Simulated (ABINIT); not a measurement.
Planning a run of ABINIT 10.8.3 on BN (R3m). The input:

```
acell 3*1.0 Angstrom
rprim 
  1.251121783212 0.722335498301 3.372934403305
  -1.251121783212 0.722335498301 3.372934403305
  -0.000000000000 -1.444670996678 3.372934403289
ntypat 2
znucl 5 7
natom 2
typat 1 2
xred 
  0.999671200000 0.999671200000 0.999671200000
  0.332761800000 0.332761800000 0.332761800000
pp_dirpath "pseudos"
pseudos "B.upf, N.upf"
ecut 36
ngkpt 10 10 10
nshiftk 1
shiftk 0 0 0
kptopt 1
chksymbreak 0
nband 9
occopt 1
tolvrs 1e-10
nstep 60
prtwf 0
optforces 0
optstress 0
indata_prefix "in"
outdata_prefix "out"
tmpdata_prefix "tmp"
```

```sh
OMP_NUM_THREADS=1 mpirun -n 4 abinit run.abi > log
```

Q: Estimate wall time and host memory on 4 MPI ranks of Arm Neoverse V2, shared host.

It took 15 s; on shared hardware allow 7.5 s to 30 s. Peak host memory was 0.29 GiB.

[Paths, hosts, dates, memory and timing lines, banners, echoed tables and standing remarks are left out of the program output.]

[Logs are printed without paths, hosts, clocks, repeated set-up lines and the standing remarks that a program may print on its own settings, such as how far it seeks lower states.]

[Runs of the session that timed out or met a known fault of the program may be left out.]

[Hosts, paths, dates, database ids (printed as entryN), source tags and the programs' standing remarks are cut or masked in the printed files.]

[G0W0 gaps are taken among the corrected bands and points alone; a level outside them can change the order at an edge.]

[Where the unnamed code stands beside ABINIT at settings called matched, ABINIT's density can come from a denser mesh and the files from another edition; pairs whose starting gaps differed by over 0.03 eV were left out, so agreement reads better than it is.]
